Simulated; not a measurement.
# Polarisability and absorbance of two-dimensional MnH2O2 (model structure)

A sheet has no bulk dielectric constant, so the results for MnH2O2 (model structure) are given per area. The cell was made here by substitution or stacking, whether or not such a phase is known.

Program: an electronic-structure code. Level of theory: DFT, PBE+U, plane-wave PAW, default files, scalar-relativistic, independent-particle optical response without local fields. Results are calculated unless marked as measured.

## 1. The structure

The cell holds 5 atoms: 1 Mn, 2 O and 2 H. Its edges and angles: a = 3.164 Å, b = 3.164 Å, c = 31.699 Å, α = 90.0°, β = 90.0°, γ = 59.8°. All Mg replaced by Mn in a single layer of MgH2O2. Vacuum lies along c. The height across the vacuum is the one that the program set for its solve, not the one typed.

## 2. Relaxation

The structure was built or cut out here, so it is relaxed before any spectrum is computed.

This step: DFT, PBE+U, plane-wave PAW, default files, scalar-relativistic, relaxation.

Contents of input.yaml:

```yaml
crystal:
  lattice:
    - [3.16369879, 0.0, 0.0]
    - [1.59233085, 2.73376525, 0.0]
    - [0.0, 0.0, 19.97103023]
  atoms:
    - { symbol: Mn, position: [0.32734111, 0.33081311, 0.5], spin: 4.0 }
    - { symbol: O, position: [0.0, 0.0, 0.55225591] }
    - { symbol: O, position: [0.65815421, 0.65815421, 0.44774409] }
    - { symbol: H, position: [0.91421383, 0.07616783, 0.59888556] }
    - { symbol: H, position: [0.58198638, 0.74394038, 0.40111444] }
  periodic: [true, true, false]
magnetization:
  spin_polarized: true
kpoints:
  mp_grid: { grid: [10, 10, 1] }
scf:
  occupations: { method: fermi_dirac, width: 0.05 }
hamiltonian:
  xc: pbe
  pseudopotentials: { kind: paw }
  hubbard: [{ species: Mn, l: d, u_eff: 3.9 }]
output:
  forces: true
  stress: true
relax:
  f_tol: 0.02
  max_steps: 50
  cell: {}
```

Command:

```
dft run input.yaml --threads 4 --pin off --max-ram 8192MiB --backend cpu --events-out ev --progress --plain --runs-dir out
```

Numbers of over 12 decimals in the logs are rounded to 6 here.

Output:

```text
Warning: crystal.periodic: the lattice vector that does not repeat stood 0.000° off the slab's normal, 19.971 Å along it as the deck builds it. The run solves the slab on a vector along the normal, 31.699 Å long, with every atom where it was (on the deck's vector they left 16.02 Å outside them, and the widest stretch free of ions among them is 1.04 Å). A fractional position that the run reports is one of the run's ce [...]
crystal.periodic: the lattice vector that does not repeat stood 0.000° off the slab's normal, 19.971 Å along it as the deck builds it. The run solves the slab on a vector along the normal, 31.699 Å long, with every atom where it was (on the deck's vector they left 16.02 Å outside them, and the widest stretch free of ions among them is 1.04 Å). A fractional position that the run reports is one of the run's cell, which [...]
Mn: projections on atomic orbitals take those of the free atom [Ne] 3s2 3p6 3d5 4s2, of charge +0.00 (hamiltonian.pseudopotentials.projection_atoms); the dataset's partial waves leave at most 9.0e-7 of an orbital's norm unspanned inside its sphere
O: projections on atomic orbitals take those of the free atom [He] 2s2 2p4, of charge +0.00 (hamiltonian.pseudopotentials.projection_atoms); the dataset's partial waves leave at most 1.9e-8 of an orbital's norm unspanned inside its sphere
H: projections on atomic orbitals take those of the free atom 1s1, of charge +0.00 (hamiltonian.pseudopotentials.projection_atoms); the dataset's partial waves leave at most 1.2e-11 of an orbital's norm unspanned inside its sphere
Engine: dft, x86_64-unknown-linux-gnu
Pseudopotentials: kind: paw
Pseudopotential: Mn, paw, valence charge 15, recommended cutoff 420 eV (normal), Mn.paw
Pseudopotential: O, paw, valence charge 6, recommended cutoff 420 eV (normal), O.paw
Pseudopotential: H, paw, valence charge 1, recommended cutoff 420 eV (normal), H.paw
Functional definition: PBE
  parameter kappa = 0.804
  parameter beta = 0.066725
  exchange = pbe_x(kappa = kappa, mu = beta*pi^2/3)
  correlation = pbe_c(beta = beta)
Crystal: 5 atoms, lattice volume = 274.162 Å³
Basis set: ecut = 420 eV, 5301 PW (Γ), exchange–correlation on 48×48×432 points (8 copies of the dense FFT grid, shifted against one another)
Bands: 22, of which v1, the nominal top of the filled ones, is band 15 counted from 1 (14 counted from 0)
Symmetry: 2 space group operations
Space group: C2 (ITA 5), of the structure as read, at distance tolerance 6.5e-5 Å
Magnetic group: BNS 5.13 (UNI 20), of the structure as read, at distance tolerance 6.5e-5 Å
k-points: 31 of 100 (time reversal used)
Non-local potential: Mn, projectors of the file, l = 0: 3, l = 1: 2, l = 2: 3, l = 3: 1
Non-local potential: O, projectors of the file, l = 0: 2, l = 1: 2, l = 2: 1
Non-local potential: H, projectors of the file, l = 0: 2, l = 1: 1
PAW form: soft (Blöchl's): semilocal exchange-correlation on the pseudo side does not see the compensation charge
PAW one-centre angular grid: Mn, 590 points (default); XC on 64 Gauss nodes
PAW one-centre angular grid: O, 110 points (default); XC on 64 Gauss nodes
PAW one-centre angular grid: H, 110 points (default); XC on 64 Gauss nodes
Initial density: superposition of atomic densities (neutral atoms: chi_scale 0, normalization atom)
Starting moments: Σ|m| = 4 μB on 1 of 5 sites
Initial wavefunctions: pseudopotential atomic-orbital guess
Functional: x = pbe(κ = 0.804, μ = 0.219515), c = pbe(β = 0.066725)
SCF iter   1: F=—  HF=-5068.306709 eV  |F-HF|=—  |Δ(HF+E_count)|=         —  Δρ=4.46e-2 (↑4.46e-2 ↓3.53e-2)  dr2=1.20e1  dr2_m=1.55e0  M=5.000 μB ∫|m|=5.000 μB  β_m=1.00  ethr=3.10e-3  ⟨swp⟩=12.3  Hψ=10164  notcnv=0
preconditioner: auto → Resta (q_TF=auto, 1.876 Å⁻¹)  ε∞=1.4  [insulator: Δε(μ)=3.541 eV  Ē_g=15.385 eV  σ=0.050 eV  W_gap=1.00  n_scr=18 (ndim 8)  ℏωp=10.3 eV  f_vac=0.790  D(μ)=0.00/eV (n_scr^D=0)  ε∞_Penn≈1.4  vacuum switching on, ρ_ref=1.7e-2 e/Å³]
spin=Collinear: Resta preconditioning applied to the charge; magnetization (m = ρ↑ − ρ↓) channel mixes plain (no charge-response kernel on spin).
SCF iter   2: F=—  HF=-5065.018851 eV  |F-HF|=—  |Δ(HF+E_count)|=    3.29e0  Δρ=1.19e-2 (↑1.19e-2 ↓1.13e-2)  dr2=1.43e0  dr2_m=2.29e-3  M=5.000 μB ∫|m|=5.000 μB  β_m=0.30  ethr=3.10e-3  ⟨swp⟩=4.0  Hψ=3379  notcnv=0  defer=140
SCF iter   3: F=—  HF=-5064.851229 eV  |F-HF|=—  |Δ(HF+E_count)|=   1.68e-1  Δρ=7.84e-3 (↑7.37e-3 ↓7.84e-3)  dr2=2.59e-1  dr2_m=2.96e-3  M=5.000 μB ∫|m|=5.000 μB  β_m=0.30  ethr=3.10e-3  ⟨swp⟩=4.3  Hψ=3121  notcnv=0  defer=129
SCF iter   4: F=—  HF=-5064.875165 eV  |F-HF|=—  |Δ(HF+E_count)|=   2.39e-2  Δρ=2.01e-3 (↑2.01e-3 ↓2.00e-3)  dr2=2.33e-2  dr2_m=1.86e-3  M=5.000 μB ∫|m|=5.000 μB  β_m=0.30  ethr=8.95e-4  ⟨swp⟩=4.5  Hψ=3028  notcnv=0  defer=98
SCF iter   5: F=—  HF=-5064.913381 eV  |F-HF|=—  |Δ(HF+E_count)|=   3.82e-2  Δρ=7.02e-4 (↑6.87e-4 ↓7.02e-4)  dr2=1.73e-3  dr2_m=7.04e-4  M=5.000 μB ∫|m|=5.000 μB  β_m=0.30  ethr=8.05e-5  ⟨swp⟩=3.9  Hψ=2863  notcnv=0  defer=97
SCF iter   6: F=—  HF=-5064.934124 eV  |F-HF|=—  |Δ(HF+E_count)|=   2.07e-2  Δρ=4.26e-4 (↑3.50e-4 ↓4.26e-4)  dr2=2.63e-4  dr2_m=2.60e-4  M=5.000 μB ∫|m|=5.000 μB  β_m=1.00  ethr=5.98e-6  ⟨swp⟩=2.8  Hψ=2626  notcnv=0  defer=96
SCF iter   7: F=—  HF=-5064.945546 eV  |F-HF|=—  |Δ(HF+E_count)|=   1.14e-2  Δρ=1.67e-4 (↑1.67e-4 ↓1.12e-4)  dr2=1.91e-4  dr2_m=7.25e-6  M=5.000 μB ∫|m|=5.000 μB  β_m=0.30  ethr=9.09e-7  ⟨swp⟩=2.9  Hψ=2799  notcnv=0  defer=96
SCF iter   8: F=—  HF=-5064.950450 eV  |F-HF|=—  |Δ(HF+E_count)|=   4.90e-3  Δρ=1.02e-4 (↑1.02e-4 ↓7.91e-5)  dr2=4.93e-6  dr2_m=1.87e-5  M=5.000 μB ∫|m|=5.000 μB  β_m=0.30  ethr=6.59e-7  ⟨swp⟩=2.3  Hψ=2219  notcnv=0  defer=94
Mixer restart at iter 8: flushing history
spin-set hold released at iteration 8 (settled: charge residual and site-moment steps within their bounds): the magnetisation degrees of freedom join the quasi-Newton model from the next iteration; the mixer history was flushed
SCF iter   9: F=—  HF=-5064.952938 eV  |F-HF|=—  |Δ(HF+E_count)|=   2.49e-3  Δρ=1.13e-4 (↑1.13e-4 ↓8.32e-5)  dr2=4.02e-6  dr2_m=2.31e-5  M=5.000 μB ∫|m|=5.000 μB  β_m=0.65  ethr=1.70e-8  ⟨swp⟩=2.9  Hψ=2670  notcnv=0  defer=94
SCF iter  10: F=—  HF=-5064.955447 eV  |F-HF|=—  |Δ(HF+E_count)|=   2.51e-3  Δρ=5.40e-5 (↑3.55e-5 ↓5.40e-5)  dr2=1.05e-5  dr2_m=2.54e-6  M=5.000 μB ∫|m|=5.000 μB  β_m=0.65  ethr=1.39e-8  ⟨swp⟩=3.1  Hψ=3345  notcnv=0  defer=94
[...]
Occupation matrices written to <dir>
--- The result so far, ahead of a search for a lower minimum behind the relaxation; the run's own can be another ---
--- Relaxed structure (8 steps of the walk, 7 accepted, 2 SCFs on fresh bases) ---
  F+E_penalty+E_count = -5065.38860196 eV   max|allowed force component| = 3.424e-4 eV/Å   (the final SCF, on the basis selected at the relaxed cell)
  cell:  # Å, volume = 315.5303 Å³
    - [3.390500, -0.00602453, 0]
    - [1.701277, 2.932777, 0]
    - [0, 0, 31.699386]
  atoms:
    - { symbol: Mn, position: [0.296345, 0.361809, 0.315007] }
    - { symbol: O, position: [-0.036966, 0.028498, 0.348706] }
    - { symbol: O, position: [0.629656, 0.695120, 0.281307] }
    - { symbol: H, position: [0.962976, 0.028470, 0.379203] }
    - { symbol: H, position: [0.629684, 0.695178, 0.250810] }
--- Search for a lower minimum behind the relaxation: the rows below count on from the relaxation's ---
SCF iter   1: F=—  HF=-5068.303302 eV  |F-HF|=—  |Δ(HF+E_count)|=         —  Δρ=3.90e-2 (↑3.90e-2 ↓3.37e-2)  dr2=1.22e1  dr2_m=1.31e0  M=5.000 μB ∫|m|=5.000 μB  β_m=1.00  ethr=3.10e-3  ⟨swp⟩=11.0  Hψ=9173  notcnv=0
preconditioner: auto → Resta (q_TF=auto, 1.833 Å⁻¹)  ε∞=1.4  [insulator: Δε(μ)=3.625 eV  Ē_g=14.559 eV  σ=0.050 eV  W_gap=1.00  n_scr=18 (ndim 8)  ℏωp=9.6 eV  f_vac=0.789  D(μ)=0.00/eV (n_scr^D=0)  ε∞_Penn≈1.4  vacuum switching on, ρ_ref=1.5e-2 e/Å³]
spin=Collinear: Resta preconditioning applied to the charge; magnetization (m = ρ↑ − ρ↓) channel mixes plain (no charge-response kernel on spin).
SCF iter   2: F=—  HF=-5064.997662 eV  |F-HF|=—  |Δ(HF+E_count)|=    3.31e0  Δρ=1.05e-2 (↑1.05e-2 ↓1.05e-2)  dr2=1.25e0  dr2_m=1.72e-3  M=5.000 μB ∫|m|=5.000 μB  β_m=1.00  ethr=3.10e-3  ⟨swp⟩=3.9  Hψ=3601  notcnv=0  defer=142
SCF iter   3: F=—  HF=-5065.132350 eV  |F-HF|=—  |Δ(HF+E_count)|=   1.35e-1  Δρ=7.14e-3 (↑7.14e-3 ↓7.11e-3)  dr2=2.87e-1  dr2_m=1.45e-4  M=5.000 μB ∫|m|=5.000 μB  β_m=1.00  ethr=3.10e-3  ⟨swp⟩=4.2  Hψ=2794  notcnv=0  defer=133
SCF iter   4: F=—  HF=-5065.233097 eV  |F-HF|=—  |Δ(HF+E_count)|=   1.01e-1  Δρ=1.30e-3 (↑1.30e-3 ↓1.23e-3)  dr2=1.55e-2  dr2_m=1.86e-4  M=5.000 μB ∫|m|=5.000 μB  β_m=1.00  ethr=9.91e-4  ⟨swp⟩=5.7  Hψ=3373  notcnv=0  defer=102
SCF iter   5: F=—  HF=-5065.312913 eV  |F-HF|=—  |Δ(HF+E_count)|=   7.98e-2  Δρ=5.50e-4 (↑5.50e-4 ↓5.20e-4)  dr2=2.58e-3  dr2_m=1.72e-4  M=5.000 μB ∫|m|=5.000 μB  β_m=1.00  ethr=5.35e-5  ⟨swp⟩=4.0  Hψ=3407  notcnv=0  defer=87
SCF iter   6: F=—  HF=-5065.349163 eV  |F-HF|=—  |Δ(HF+E_count)|=   3.62e-2  Δρ=2.75e-4 (↑2.75e-4 ↓1.98e-4)  dr2=2.64e-4  dr2_m=3.22e-5  M=5.000 μB ∫|m|=5.000 μB  β_m=1.00  ethr=8.90e-6  ⟨swp⟩=2.1  Hψ=2389  notcnv=0  defer=85
SCF iter   7: F=—  HF=-5065.368664 eV  |F-HF|=—  |Δ(HF+E_count)|=   1.95e-2  Δρ=1.43e-4 (↑1.43e-4 ↓1.18e-4)  dr2=1.84e-4  dr2_m=1.17e-6  M=5.000 μB ∫|m|=5.000 μB  β_m=1.00  ethr=9.11e-7  ⟨swp⟩=2.4  Hψ=2514  notcnv=0  defer=85
SCF iter   8: F=—  HF=-5065.378758 eV  |F-HF|=—  |Δ(HF+E_count)|=   1.01e-2  Δρ=8.02e-5 (↑8.02e-5 ↓5.68e-5)  dr2=4.07e-6  dr2_m=1.23e-5  M=5.000 μB ∫|m|=5.000 μB  β_m=0.30  ethr=6.34e-7  ⟨swp⟩=2.1  Hψ=2172  notcnv=0  defer=85
Mixer restart at iter 8: flushing history
spin-set hold released at iteration 8 (site moments contracting): the magnetisation degrees of freedom join the quasi-Newton model from the next iteration; the mixer history was flushed
SCF iter   9: F=—  HF=-5065.383739 eV  |F-HF|=—  |Δ(HF+E_count)|=   4.98e-3  Δρ=8.49e-5 (↑8.49e-5 ↓5.40e-5)  dr2=3.49e-6  dr2_m=1.33e-5  M=5.000 μB ∫|m|=5.000 μB  β_m=0.65  ethr=1.40e-8  ⟨swp⟩=2.9  Hψ=2624  notcnv=0  defer=85
SCF iter  10: F=—  HF=-5065.388602 eV  |F-HF|=—  |Δ(HF+E_count)|=   4.86e-3  Δρ=3.16e-5 (↑1.91e-5 ↓3.16e-5)  dr2=1.76e-6  dr2_m=1.43e-6  M=5.000 μB ∫|m|=5.000 μB  β_m=0.73  ethr=1.20e-8  ⟨swp⟩=3.0  Hψ=3262  notcnv=0  defer=85
SCF iter  11: F=—  HF=-5065.388603 eV  |F-HF|=—  |Δ(HF+E_count)|=   1.08e-6  Δρ=2.44e-5 (↑2.44e-5 ↓1.49e-5)  dr2=2.44e-6  dr2_m=4.30e-7  M=5.000 μB ∫|m|=5.000 μB  β_m=0.66  ethr=6.06e-9  ⟨swp⟩=2.6  Hψ=2515  notcnv=0  defer=83
SCF iter  12: F=—  HF=-5065.388602 eV  |F-HF|=—  |Δ(HF+E_count)|=   6.26e-7  Δρ=7.46e-6 (↑5.74e-6 ↓7.46e-6)  dr2=2.94e-7  dr2_m=4.71e-8  M=5.000 μB ∫|m|=5.000 μB  β_m=0.67  ethr=6.06e-9  ⟨swp⟩=2.6  Hψ=2476  notcnv=0  defer=83
SCF iter  13: F=-5065.388602 eV  HF=-5065.388602 eV  |F-HF|=2.39e-8  |Δ(HF+E_count)|=   3.85e-8  Δρ=1.85e-6 (↑1.38e-6 ↓1.85e-6)  dr2=2.31e-8  dr2_m=4.68e-10  M=5.000 μB ∫|m|=5.000 μB  ethr=3.45e-10  ⟨swp⟩=3.0  Hψ=2878  notcnv=0
SCF 1 converged in 13 iterations: F = -5065.388602 eV  dr2 = 2.31e-8
a single-point calculation of the run's input, under the relaxation's own `scf.mixing.negative_modes` where the relaxation goes by `scf.lower_state_search: light` itself or types `scf.max_iter`, was made at the relaxed geometry, from the atoms, in 13 SCF iterations in all. It converged +0.0 meV from the relaxation's final energy, with moments (4.31, 0.02, 0.02, 0.00, 0.00 Bohr magnetons, atom by atom), which does not count as lower, and the relaxation's result stands. No further magnetic order was relaxed to its end, and one can end lower (see `relax.adjacent_minimum`).
SCF converged after 9 iterations
an eigenvalue changed by more than its tolerance at an iteration that met the thresholds in force, so the SCF went on 2 times, its first undamped step at iteration 8: the last check found none over its tolerance
Magnetization: 5.0000 μB (17.0000 up, 12.0000 down)
Absolute magnetization: 5.0003 μB (∫|ρ↑−ρ↓|, with the PAW one-centre terms)
Spin contamination: 0.0055 ħ² per cell (⟨S²⟩ above its minimum at these occupations)
Per-site moments (μB) at R_I (Å): [(4.313538, 0.919795), (0.024089, 0.398781), (0.024089, 0.398781), (0.00307206, 0.398781), (0.00307206, 0.398781)]
Free energy (F): -5065.388602 eV
Harris-Foulkes:  -5065.388602 eV  (|F-HF|=3.46e-11)
Internal energy: -5065.388602 eV  (E = F + TS)
E sigma→0 (E₀):  -5065.388602 eV
Fermi energy:    -2.339886 eV
--- Per-component energies (eV) ---
  E_band       = -667.438944
  E_kinetic    = 674.868599
  E_local      = -55382.665954  (includes V_loc(G=0)·N_el)
  E_nonlocal   = 355.450869
  E_hartree    = 27214.754213
  E_xc         = -274.427717
  E_vxc        = -350.413061  (∫ρ·V_xc dr)
  E_hubbard    = 0.419125  (on-site DFT+U / exact-exchange correction)
  E_vhub       = -9.291662  (the Hubbard potential's part of the band-sum identity)
  E_paw        = -1626.500907  (= ΣΔE_a)
  E_vpaw       = -384.898586  (= ΣTr[D̂ρ^β])
  E_aug_tail   = 0.002424  (compensation charges beyond the density's cutoff)
  E_ewald      = 23972.710746
  E_smearing   = -0.000000  (= −TS)
  E_closure    = -0.000000  (closes the sum)
  Σ components = -5065.388602   (vs F -5065.388602, Δ=0.00e0)
--- Forces (eV/Å), atoms counted from 1 ---
  atom   1  Mn     0.00000147    -0.00000256     0.00000000
  atom   2  O     -0.00009032    -0.00001038    -0.00009773
  atom   3  O      0.00005443     0.00007283     0.00009773
  atom   4  H      0.00005126    -0.00001037     0.00034237
  atom   5  H     -0.00001684    -0.00004951    -0.00034237
  max |Σ_I F_I| component: 3.24e-9 eV/Å
--- 2D stress c σ (N/m, compression-positive) ---
        0.021482      -0.004427      -0.000000
       -0.004427       0.026640      -0.000000
       -0.000000      -0.000000       0.000000
  P = ½ c Tr σ = 0.0241 N/m
--- Relaxed structure (8 steps of the walk, 7 accepted, 2 SCFs on fresh bases) ---
  F+E_penalty+E_count = -5065.38860196 eV   max|allowed force component| = 3.424e-4 eV/Å   (the final SCF, on the basis selected at the relaxed cell)
  cell:  # Å, volume = 315.5303 Å³
    - [3.390500, -0.00602453, 0]
    - [1.701277, 2.932777, 0]
    - [0, 0, 31.699386]
  atoms:
    - { symbol: Mn, position: [0.296345, 0.361809, 0.315007] }
    - { symbol: O, position: [-0.036966, 0.028498, 0.348706] }
    - { symbol: O, position: [0.629656, 0.695120, 0.281307] }
    - { symbol: H, position: [0.962976, 0.028470, 0.379203] }
    - { symbol: H, position: [0.629684, 0.695178, 0.250810] }
```

Run time: 72 s. Hardware: 4 threads of Intel Xeon Platinum 8488C (Sapphire Rapids), shared host; peak memory 0.99 GiB; 4.2 min of CPU time.

With the open boundary the program solves in a cell lengthened to 31.7 Å along the normal; volumes below are of that cell.

Step by step:

```
step  energy less that of the first step (eV)  largest force component (eV/Å)  volume (Å³)
   1                                   0.0000                          1.3161       274.16
   2                                  -0.2905                          0.4827       289.49
   3                                  -0.3648                          0.2527       306.22
   4                                  -0.3440                          1.1849       307.75
   5                                  -0.3698                          0.0766       306.93
   6                                  -0.3753                          0.0069       308.62
  7*                                  -0.4270                          0.0148       308.62
   8                                  -0.4283                          0.0966       313.98
   9                                  -0.4276                          0.0016       315.53
 10*                                  -0.4332                          0.0003       315.53
 10*                                  -0.4332                          0.0003       315.53
```

Relaxation steps marked * repeat the geometry before them on a plane-wave basis chosen anew for their cell, so energy and pressure can jump there. Relaxation step 4 was tried and not accepted.

The run keeps the 2 symmetry operations that it works with, so distortions that break them were not tested.

```
cell as run  before  after  change
      a (Å)   3.164  3.391  +7.2 %
      b (Å)   3.164  3.391  +7.2 %
      γ (°)   59.78  59.98  +0.3 %
```

The atoms that moved most (Å, along periodic axes as changes of fractional coordinates times the final cell, across vacuum about the mean position):

```
atom      dx      dy      dz  length
  H5   0.079  -0.143  -0.060   0.174
  H4   0.084  -0.140   0.060   0.174
  O2  -0.077   0.084   0.025   0.116
  O3  -0.034   0.109  -0.025   0.116
 Mn1  -0.052   0.091   0.000   0.105
```

The relaxation ends with a largest force component of 3.4e-4 eV/Å.

(Part 1 of 2 ends here.)

[Logs are printed without paths, hosts, clocks, repeated set-up lines and the standing remarks that a program may print on its own settings, such as how far it seeks lower states.]

[Hosts, paths, dates, database ids (printed as entryN), source tags and the programs' standing remarks are cut or masked in the printed files.]
